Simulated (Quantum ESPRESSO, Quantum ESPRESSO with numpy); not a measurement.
**MgO (Periclase): deformation potentials from strained cells**

Wanted: volume and shear deformation potentials of MgO (Periclase), with elastic constants from the same runs.

Program: Quantum ESPRESSO 7.5. Level of theory: DFT PBEsol, scalar-relativistic, plane waves, PseudoDojo norm-conserving pseudopotentials. Results are calculated unless marked as measured.

Report form: the programs' logs are mostly left out.

The database entry behind the starting cell differs from later determinations by our own check (about 0.1 % long), so it need not match the best structure at ambient conditions.

### 1. The starting structure

Symmetry: Fm-3m, No. 225, cubic system. The conventional cell has a = 4.217 Å, b = 4.217 Å, c = 4.217 Å, α = 90.00°, β = 90.00°, γ = 90.00°. Nearest to Mg lie 6 O at 2.11 Å. O has 6 Mg at 2.11 Å nearest. Farther neighbours and most contacts between anions are not listed.

### 2. Ground state

The self-consistent density of the unstrained cell, on which its band runs build.

scf.in

```
&CONTROL
  calculation = 'scf'
  prefix      = 'x'
  outdir      = './tmp'
  pseudo_dir  = './pseudo'
  tprnfor     = .true.
  tstress     = .true.
/
&SYSTEM
  ibrav       = 0
  nat         = 2
  ntyp        = 2
  ecutwfc     = 84.0
  occupations = 'fixed'
  nbnd        = 10
/
&ELECTRONS
  conv_thr         = 1.0d-12
  mixing_beta      = 0.7
  electron_maxstep = 100
/
ATOMIC_SPECIES
 Mg     24.3050  Mg.upf
 O      15.9990  O.upf
CELL_PARAMETERS angstrom
     0.000000000    2.108500000    2.108500000
     2.108500000    0.000000000    2.108500000
     2.108500000    2.108500000    0.000000000
ATOMIC_POSITIONS crystal
 Mg     0.000000000   0.000000000   0.000000000
 O      0.500000000   0.500000000   0.500000000
K_POINTS automatic
 10 10 10 0 0 0
```

On the command line:

```sh
$ OMP_NUM_THREADS=1 mpirun -n 8 pw.x -nk 8 -in scf.in > scf.out
```

It took 2.6 s on 8 MPI ranks of Arm Neoverse V2, shared host; peak memory 0.08 GiB; 20 s of CPU time.

This step gave:

- free energy: -2065.6733 eV
- energy per atom: -1032.8367 eV
- volume per atom: 9.374 Å³
- pressure: -0.391 GPa
- gap on the ground-state mesh: 4.631 eV

At this level the gap is 4.63 eV on the k-mesh of the self-consistent run, which can miss the band edges.

### 3. Curvature at the band edges

The curvature is taken from levels at small steps around each extremum, in 13 directions and at two step lengths.

bands.in

```
&CONTROL
  verbosity = 'high'
  calculation = 'bands'
  prefix      = 'x'
  outdir      = './tmp'
  pseudo_dir  = './pseudo'
/
&SYSTEM
  nbnd = 16
  ibrav       = 0
  nat         = 2
  ntyp        = 2
  ecutwfc     = 84.0
  occupations = 'fixed'
/
&ELECTRONS
  diago_full_acc = .true.
  diago_thr_init = 1.0d-9
  conv_thr         = 1.0d-12
  mixing_beta      = 0.7
  electron_maxstep = 100
/
ATOMIC_SPECIES
 Mg     24.3050  Mg.upf
 O      15.9990  O.upf
CELL_PARAMETERS angstrom
     0.000000000    2.108500000    2.108500000
     2.108500000    0.000000000    2.108500000
     2.108500000    2.108500000    0.000000000
ATOMIC_POSITIONS crystal
 Mg     0.000000000   0.000000000   0.000000000
 O      0.500000000   0.500000000   0.500000000
K_POINTS crystal
 106
   0.000000000  0.000000000  0.000000000 1
   0.000000000  0.002684626  0.002684626 1
   0.002684626  0.000000000  0.002684626 1
   0.002684626  0.002684626  0.000000000 1
   0.001898317  0.001898317  0.003796634 1
  -0.001898317  0.001898317  0.000000000 1
   0.001898317  0.003796634  0.001898317 1
  -0.001898317  0.000000000  0.001898317 1
      [... 98 more points cut here ...]
```

On the command line:

```sh
$ OMP_NUM_THREADS=1 mpirun -n 8 pw.x -nk 8 -in bands.in > bands.out
```

The job ended after 3.2 s (8 MPI ranks; peak memory 0.09 GiB; 25 s of CPU time).

This step gave:

| Item | Value |
| --- | --- |
| gap | 4.631 eV |
| least direct gap at the extrema | 4.631 eV |

Principal masses from central differences at 0.008 and 0.03 1/Å; none where several bands meet, where no mass tensor could be fitted or where the gap at the point is too small for a parabola; 0.04 and 0.08 1/Å away from Γ, extrapolated to zero step, since the plane-wave count jumps with k. Band extrema:

| band | point | k1 | k2 | k3 | valleys in the zone | degeneracy | E - E_VBM (eV) | direct gap there (eV) | m1 (m_e) | m2 (m_e) | m3 (m_e) | DOS mass of one valley (m_e) | conductivity mass (m_e) | non-parabolicity (1/eV) |
| --- | --- | --- | --- | --- | --- | --- | --- | --- | --- | --- | --- | --- | --- | --- |
| conduction | Γ | 0 | 0 | 0 | 1 | 1 | 4.631 | 4.631 | 0.343 | 0.343 | 0.343 | 0.343 | 0.343 | - |
| valence | Γ | 0 | 0 | 0 | 1 | 3 | 0 | 4.631 | - | - | - | - | - | - |

The refined gap is 4.631 eV, within a few meV of the value on the ground-state mesh. The valence top is threefold here, which spin–orbit coupling would split.

### 4. Ground state of the strained cell: uniform, +1 %

Uniform scaling of the cell gives the volume potentials and the stiffness against it.

The cell differs from the one that the last finished run ended in (a 2.982 → 3.012 Å, b 2.982 → 3.012 Å, c 2.982 → 3.012 Å).

Changes to scf.in since step 2:

```diff
@@ -17,3 +17,3 @@
 &ELECTRONS
-  conv_thr         = 1.0d-12
+  conv_thr         = 1.0d-10
   mixing_beta      = 0.7
@@ -25,5 +25,5 @@
 CELL_PARAMETERS angstrom
-     0.000000000    2.108500000    2.108500000
-     2.108500000    0.000000000    2.108500000
-     2.108500000    2.108500000    0.000000000
+     0.000000000    2.129585000    2.129585000
+     2.129585000    0.000000000    2.129585000
+     2.129585000    2.129585000    0.000000000
 ATOMIC_POSITIONS crystal
@@ -32,2 +32,2 @@
 K_POINTS automatic
- 10 10 10 0 0 0
+ 8 8 8 0 0 0
```

On the command line:

```sh
$ OMP_NUM_THREADS=1 mpirun -n 8 pw.x -nk 8 -in scf.in > scf.out
```

The job ended after 1.8 s (8 MPI ranks; peak memory 0.36 GiB).

The run ends at a pressure of -4.77 GPa.

### 5. Strained cell: uniform, +1 %

The levels at the band extrema in this cell.

bands.in

```
&CONTROL
  verbosity = 'high'
  calculation = 'bands'
  prefix      = 'x'
  outdir      = './tmp'
  pseudo_dir  = './pseudo'
/
&SYSTEM
  nbnd = 16
  ibrav       = 0
  nat         = 2
  ntyp        = 2
  ecutwfc     = 84.0
  occupations = 'fixed'
/
&ELECTRONS
  diago_full_acc = .true.
  diago_thr_init = 1.0d-9
  conv_thr         = 1.0d-10
  mixing_beta      = 0.7
  electron_maxstep = 100
/
ATOMIC_SPECIES
 Mg     24.3050  Mg.upf
 O      15.9990  O.upf
CELL_PARAMETERS angstrom
     0.000000000    2.129585000    2.129585000
     2.129585000    0.000000000    2.129585000
     2.129585000    2.129585000    0.000000000
ATOMIC_POSITIONS crystal
 Mg     0.000000000   0.000000000   0.000000000
 O      0.500000000   0.500000000   0.500000000
K_POINTS crystal
 2
   0.000000000  0.000000000  0.000000000 1
   0.000000000  0.000000000  0.000000000 1
```

On the command line:

```sh
$ OMP_NUM_THREADS=1 mpirun -n 8 pw.x -nk 8 -in bands.in > bands.out
```

It took 0.89 s on 8 MPI ranks; peak memory 0.36 GiB; 6.3 s of CPU time.

From the highest filled level of the list; bands 1 to 8 are filled. Levels at the listed points:

| k1 | k2 | k3 | band 6 (eV) | band 7 (eV) | band 8 (eV) | band 9 (eV) | band 10 (eV) | band 11 (eV) |
| --- | --- | --- | --- | --- | --- | --- | --- | --- |
| 0 | 0 | 0 | 0 | 0 | 0 | 4.348 | 15.59 | 15.59 |
| 0 | 0 | 0 | 0 | 0 | 0 | 4.348 | 15.59 | 15.59 |

### 6. Ground state of the strained cell: uniform, -1 %

The same strain reversed: the difference of the two runs gives the linear term.

The cell differs from the one that the last finished run ended in (a 3.012 → 2.952 Å, b 3.012 → 2.952 Å, c 3.012 → 2.952 Å).

Changes to scf.in since step 4:

```diff
@@ -25,5 +25,5 @@
 CELL_PARAMETERS angstrom
-     0.000000000    2.129585000    2.129585000
-     2.129585000    0.000000000    2.129585000
-     2.129585000    2.129585000    0.000000000
+     0.000000000    2.087415000    2.087415000
+     2.087415000    0.000000000    2.087415000
+     2.087415000    2.087415000    0.000000000
 ATOMIC_POSITIONS crystal
```

On the command line:

```sh
$ OMP_NUM_THREADS=1 mpirun -n 8 pw.x -nk 8 -in scf.in > scf.out
```

The job ended after 1.8 s (8 MPI ranks; peak memory 0.36 GiB; 14 s of CPU time).

The run ends at a pressure of 4.61 GPa.

### 7. Strained cell: uniform, -1 %

Changes to bands.in since step 5:

```diff
@@ -26,5 +26,5 @@
 CELL_PARAMETERS angstrom
-     0.000000000    2.129585000    2.129585000
-     2.129585000    0.000000000    2.129585000
-     2.129585000    2.129585000    0.000000000
+     0.000000000    2.087415000    2.087415000
+     2.087415000    0.000000000    2.087415000
+     2.087415000    2.087415000    0.000000000
 ATOMIC_POSITIONS crystal
```

On the command line:

```sh
$ OMP_NUM_THREADS=1 mpirun -n 8 pw.x -nk 8 -in bands.in > bands.out
```

It took 0.89 s on 8 MPI ranks; peak memory 0.36 GiB; 6.4 s of CPU time.

From the highest filled level of the list; bands 1 to 8 are filled. Levels at the listed points:

| k1 | k2 | k3 | band 6 (eV) | band 7 (eV) | band 8 (eV) | band 9 (eV) | band 10 (eV) | band 11 (eV) |
| --- | --- | --- | --- | --- | --- | --- | --- | --- |
| 0 | 0 | 0 | 0 | 0 | 0 | 4.928 | 15.94 | 15.94 |
| 0 | 0 | 0 | 0 | 0 | 0 | 4.928 | 15.94 | 15.94 |

### 8. Ground state of the strained cell: along z, +1 %

A stretch along z lowers the symmetry: it can split degenerate edges and shift valleys on the z axis against those on x and y.

The cell differs from the one that the last finished run ended in (a 2.952 → 2.997 Å, b 2.952 → 2.997 Å, c 2.952 → 2.982 Å, γ 60.0 → 59.7°).

Changes to scf.in since step 6:

```diff
@@ -25,5 +25,5 @@
 CELL_PARAMETERS angstrom
-     0.000000000    2.087415000    2.087415000
-     2.087415000    0.000000000    2.087415000
-     2.087415000    2.087415000    0.000000000
+     0.000000000    2.108500000    2.129585000
+     2.108500000    0.000000000    2.129585000
+     2.108500000    2.108500000    0.000000000
 ATOMIC_POSITIONS crystal
```

On the command line:

```sh
$ OMP_NUM_THREADS=1 mpirun -n 8 pw.x -nk 8 -in scf.in > scf.out
```

Wall time 2.6 s (8 MPI ranks); peak memory 0.36 GiB.

The run ends at a pressure of -1.88 GPa.

### 9. Strained cell: along z, +1 %

Changes to bands.in since step 7:

```diff
@@ -26,5 +26,5 @@
 CELL_PARAMETERS angstrom
-     0.000000000    2.087415000    2.087415000
-     2.087415000    0.000000000    2.087415000
-     2.087415000    2.087415000    0.000000000
+     0.000000000    2.108500000    2.129585000
+     2.108500000    0.000000000    2.129585000
+     2.108500000    2.108500000    0.000000000
 ATOMIC_POSITIONS crystal
```

On the command line:

```sh
$ OMP_NUM_THREADS=1 mpirun -n 8 pw.x -nk 8 -in bands.in > bands.out
```

The job ended after 0.93 s (8 MPI ranks; peak memory 0.36 GiB; 6.7 s of CPU time).

From the highest filled level of the list; bands 1 to 8 are filled. Levels at the listed points:

| k1 | k2 | k3 | band 6 (eV) | band 7 (eV) | band 8 (eV) | band 9 (eV) | band 10 (eV) | band 11 (eV) |
| --- | --- | --- | --- | --- | --- | --- | --- | --- |
| 0 | 0 | 0 | -0.0215 | -0.0215 | 0 | 4.52 | 15.63 | 15.73 |
| 0 | 0 | 0 | -0.0215 | -0.0215 | 0 | 4.52 | 15.63 | 15.73 |

### 10. Ground state of the strained cell: along z, -1 %

The opposite sign, so that central differences cancel the even orders.

The cell differs from the one that the last finished run ended in (a 2.997 → 2.967 Å, b 2.997 → 2.967 Å, α 60.2 → 59.8°, β 60.2 → 59.8°, γ 59.7 → 60.3°).

Changes to scf.in since step 8:

```diff
@@ -25,4 +25,4 @@
 CELL_PARAMETERS angstrom
-     0.000000000    2.108500000    2.129585000
-     2.108500000    0.000000000    2.129585000
+     0.000000000    2.108500000    2.087415000
+     2.108500000    0.000000000    2.087415000
      2.108500000    2.108500000    0.000000000
```

On the command line:

```sh
$ OMP_NUM_THREADS=1 mpirun -n 8 pw.x -nk 8 -in scf.in > scf.out
```

Run time: 2.7 s. Hardware: 8 MPI ranks; peak memory 0.36 GiB.

The run ends at a pressure of 1.24 GPa.

### 11. Strained cell: along z, -1 %

Changes to bands.in since step 9:

```diff
@@ -26,4 +26,4 @@
 CELL_PARAMETERS angstrom
-     0.000000000    2.108500000    2.129585000
-     2.108500000    0.000000000    2.129585000
+     0.000000000    2.108500000    2.087415000
+     2.108500000    0.000000000    2.087415000
      2.108500000    2.108500000    0.000000000
```

On the command line:

```sh
$ OMP_NUM_THREADS=1 mpirun -n 8 pw.x -nk 8 -in bands.in > bands.out
```

Run time: 0.89 s. Hardware: 8 MPI ranks; peak memory 0.36 GiB.

From the highest filled level of the list; bands 1 to 8 are filled. Levels at the listed points:

| k1 | k2 | k3 | band 6 (eV) | band 7 (eV) | band 8 (eV) | band 9 (eV) | band 10 (eV) | band 11 (eV) |
| --- | --- | --- | --- | --- | --- | --- | --- | --- |
| 0 | 0 | 0 | -0.0221 | 0 | 0 | 4.72 | 15.78 | 15.78 |
| 0 | 0 | 0 | -0.0221 | 0 | 0 | 4.72 | 15.78 | 15.78 |

### 12. Ground state of the strained cell: shear along [111], +1 %

A shear along [111] gives the trigonal potential and C44.

The cell differs from the one that the last finished run ended in (a 2.967 → 3.012 Å, b 2.967 → 3.012 Å, c 2.982 → 3.012 Å, α 59.8 → 58.7°, β 59.8 → 58.7°, γ 60.3 → 58.7°).

Changes to scf.in since step 10:

```diff
@@ -25,5 +25,5 @@
 CELL_PARAMETERS angstrom
-     0.000000000    2.108500000    2.087415000
-     2.108500000    0.000000000    2.087415000
-     2.108500000    2.108500000    0.000000000
+     0.042170000    2.129585000    2.129585000
+     2.129585000    0.042170000    2.129585000
+     2.129585000    2.129585000    0.042170000
 ATOMIC_POSITIONS crystal
```

On the command line:

```sh
$ OMP_NUM_THREADS=1 mpirun -n 8 pw.x -nk 8 -in scf.in > scf.out
```

The job ended after 2.8 s (8 MPI ranks; peak memory 0.36 GiB).

The run ends at a pressure of -0.33 GPa.

### 13. Strained cell: shear along [111], +1 %

Changes to bands.in since step 11:

```diff
@@ -26,5 +26,5 @@
 CELL_PARAMETERS angstrom
-     0.000000000    2.108500000    2.087415000
-     2.108500000    0.000000000    2.087415000
-     2.108500000    2.108500000    0.000000000
+     0.042170000    2.129585000    2.129585000
+     2.129585000    0.042170000    2.129585000
+     2.129585000    2.129585000    0.042170000
 ATOMIC_POSITIONS crystal
```

On the command line:

```sh
$ OMP_NUM_THREADS=1 mpirun -n 8 pw.x -nk 8 -in bands.in > bands.out
```

Run time: 0.92 s. Hardware: 8 MPI ranks; peak memory 0.36 GiB.

From the highest filled level of the list; bands 1 to 8 are filled. Levels at the listed points:

| k1 | k2 | k3 | band 6 (eV) | band 7 (eV) | band 8 (eV) | band 9 (eV) | band 10 (eV) | band 11 (eV) |
| --- | --- | --- | --- | --- | --- | --- | --- | --- |
| 0 | 0 | 0 | -0.234 | 0 | 0 | 4.539 | 15.13 | 15.98 |
| 0 | 0 | 0 | -0.234 | 0 | 0 | 4.539 | 15.13 | 15.98 |

### 14. Ground state of the strained cell: shear along [111], -1 %

The cell differs from the one that the last finished run ended in (a 3.012 → 2.952 Å, b 3.012 → 2.952 Å, c 3.012 → 2.952 Å, α 58.7 → 61.3°, β 58.7 → 61.3°, γ 58.7 → 61.3°).

Changes to scf.in since step 12:

```diff
@@ -25,5 +25,5 @@
 CELL_PARAMETERS angstrom
-     0.042170000    2.129585000    2.129585000
-     2.129585000    0.042170000    2.129585000
-     2.129585000    2.129585000    0.042170000
+    -0.042170000    2.087415000    2.087415000
+     2.087415000   -0.042170000    2.087415000
+     2.087415000    2.087415000   -0.042170000
 ATOMIC_POSITIONS crystal
```

On the command line:

```sh
$ OMP_NUM_THREADS=1 mpirun -n 8 pw.x -nk 8 -in scf.in > scf.out
```

Wall time 2.9 s (8 MPI ranks); peak memory 0.36 GiB.

The run ends at a pressure of -0.34 GPa.

### 15. Strained cell: shear along [111], -1 %

Changes to bands.in since step 13:

```diff
@@ -26,5 +26,5 @@
 CELL_PARAMETERS angstrom
-     0.042170000    2.129585000    2.129585000
-     2.129585000    0.042170000    2.129585000
-     2.129585000    2.129585000    0.042170000
+    -0.042170000    2.087415000    2.087415000
+     2.087415000   -0.042170000    2.087415000
+     2.087415000    2.087415000   -0.042170000
 ATOMIC_POSITIONS crystal
```

On the command line:

```sh
$ OMP_NUM_THREADS=1 mpirun -n 8 pw.x -nk 8 -in bands.in > bands.out
```

Elapsed: 0.89 s, on 8 MPI ranks; peak memory 0.36 GiB; 6.3 s of CPU time.

From the highest filled level of the list; bands 1 to 8 are filled. Levels at the listed points:

| k1 | k2 | k3 | band 6 (eV) | band 7 (eV) | band 8 (eV) | band 9 (eV) | band 10 (eV) | band 11 (eV) |
| --- | --- | --- | --- | --- | --- | --- | --- | --- |
| 0 | 0 | 0 | -0.218 | -0.218 | 0 | 4.473 | 15.32 | 15.32 |
| 0 | 0 | 0 | -0.218 | -0.218 | 0 | 4.473 | 15.32 | 15.32 |

### 16. Deformation potentials

Levels of different cells share no zero. Differences between bands need none; single edges are taken against the potential at the nuclei and a deep semicore band.

This step: DFT PBEsol, scalar-relativistic, plane waves, PseudoDojo norm-conserving pseudopotentials (Quantum ESPRESSO with numpy post-processing).

Numbers from this step:

- bulk modulus: 156.4 GPa
- conduction volume potential: -6.177 eV, from the deepest semicore band
- valence volume potential: 3.486 eV, from the deepest semicore band
- C11: 290 GPa
- C12: 89.2 GPa
- C44: 144.2 GPa
- shear deformation potential b: 0.727 eV (Bir-Pikus, valence band at Γ)
- shear deformation potential d: -4.349 eV (Bir-Pikus, valence band at Γ)
- effective acoustic potentials: 6.18, 6.15 eV, electrons and holes, as the scattering model takes them: the volume part, with a shear part where a uniaxial potential or b and d were obtained; below cubic symmetry the r.m.s. over the strain directions that were run, each counted once
- volume deformation potential of the gap: -9.663 eV, dE_gap/dlnV
- pressure coefficient of the gap: 61.8 meV/GPa

Central differences at +-0.01; hydro per unit volume strain; trig: xy = yz = xz; mean over a degenerate set; potential at the nuclei: smooth potential under a Gaussian of 0.2 Å, mean over atoms; neither reference gives absolute potentials. Deformation, by row:

| strain | band | point | kx (Å⁻¹) | ky (Å⁻¹) | kz (Å⁻¹) | dE/d(strain), from the electrostatic potential at the nuclei (eV) | the same from the deepest semicore band (eV) | lowest branch less the mean (eV) | highest branch less the mean (eV) |
| --- | --- | --- | --- | --- | --- | --- | --- | --- | --- |
| hydro | conduction | Γ | 0 | 0 | 0 | -7.528 | -6.177 | - | - |
| hydro | valence | Γ | 0 | 0 | 0 | 2.135 | 3.486 | 0 | 0 |
| zz | conduction | Γ | 0 | 0 | 0 | -7.52 | -6.167 | - | - |
| zz | valence | Γ | 0 | 0 | 0 | 2.135 | 3.488 | -0.727 | 1.453 |
| trig | conduction | Γ | 0 | 0 | 0 | -0.084 | -0.078 | - | - |
| trig | valence | Γ | 0 | 0 | 0 | 0.007 | 0.014 | -15.07 | 7.533 |

One per cent more volume, by uniform scaling, moves the gap of 4.63 eV by -97 meV.

### 17. Results

| Item | Value |
| --- | --- |
| bulk modulus | 156.4 GPa |
| conduction volume potential | -6.177 eV, from the deepest semicore band |
| valence volume potential | 3.486 eV, from the deepest semicore band |
| C11 | 290 GPa |
| C12 | 89.2 GPa |
| C44 | 144.2 GPa |
| shear deformation potential b | 0.727 eV (Bir-Pikus, valence band at Γ) |
| shear deformation potential d | -4.349 eV (Bir-Pikus, valence band at Γ) |
| effective acoustic potentials | 6.18, 6.15 eV, electrons and holes, as the scattering model takes them: the volume part, with a shear part where a uniaxial potential or b and d were obtained; below cubic symmetry the r.m.s. over the strain directions that were run, each counted once |
| volume deformation potential of the gap | -9.663 eV, dE_gap/dlnV |
| pressure coefficient of the gap | 61.8 meV/GPa |

What this shows: The gap changes by -9.66 eV per unit of uniform volume strain, and by 62 meV per GPa of hydrostatic pressure. Uniform shrinking of the cell opens the gap. Differences between bands need no reference. Shifts of a single edge depend on the reference, and neither one used here is absolute. Without spin–orbit coupling the valence top is threefold; the coupling would split off one band and change the heavy-hole masses.

[Launcher and loader lines and one remark on files are left out of these logs.]

[Logs are printed without paths, hosts, clocks, repeated set-up lines and the standing remarks that a program may print on its own settings, such as how far it seeks lower states.]

[Hosts, paths, dates, database ids (printed as entryN), source tags and the programs' standing remarks are cut or masked in the printed files.]
